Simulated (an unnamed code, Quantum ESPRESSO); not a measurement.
Below: the infrared spectrum of KBr, space group Fm-3m.

Level of theory: DFT LDA, scalar-relativistic, plane waves, PseudoDojo norm-conserving pseudopotentials, in the unnamed code. Run with cutoff 979.61 eV, 6×6×6 k-mesh, fixed occupations.

Transverse modes. Lines of the infrared spectrum (strongest = 100):

```
position (cm⁻¹)  label  IR intensity ((D/Å)²/amu), degenerate modes summed, relative
            130    T1u                                                           100
```

Question: What are the main numbers here, and why do they look so?

2 atoms give 3 optical modes at Γ; symmetry groups them and decides which can show, and 1 distinct line is stronger than 1 % of the strongest. The crystal has an inversion centre, so only odd (u) modes absorb infrared light. The strongest infrared line lies at 130 cm⁻¹ (T1u).

The run (unnamed code, DFPT phonons and Raman tensors, LDA, KBr, 2 atoms, k-mesh 6×6×6, cutoff 979.6 eV) took 1.7 min on 2 threads of Intel Xeon Platinum 8375C at 2.90GHz (Ice Lake), shared host.

[Host names and launcher messages were left out of these logs when they were recorded.]

[Logs are printed without paths, hosts, clocks, repeated set-up lines and the standing remarks that a program may print on its own settings, such as how far it seeks lower states.]

[Hosts, paths, dates, database ids (printed as entryN), source tags and the programs' standing remarks are cut or masked in the printed files.]

[This study's Quantum ESPRESSO runs used a patched development version (8.0dev).]
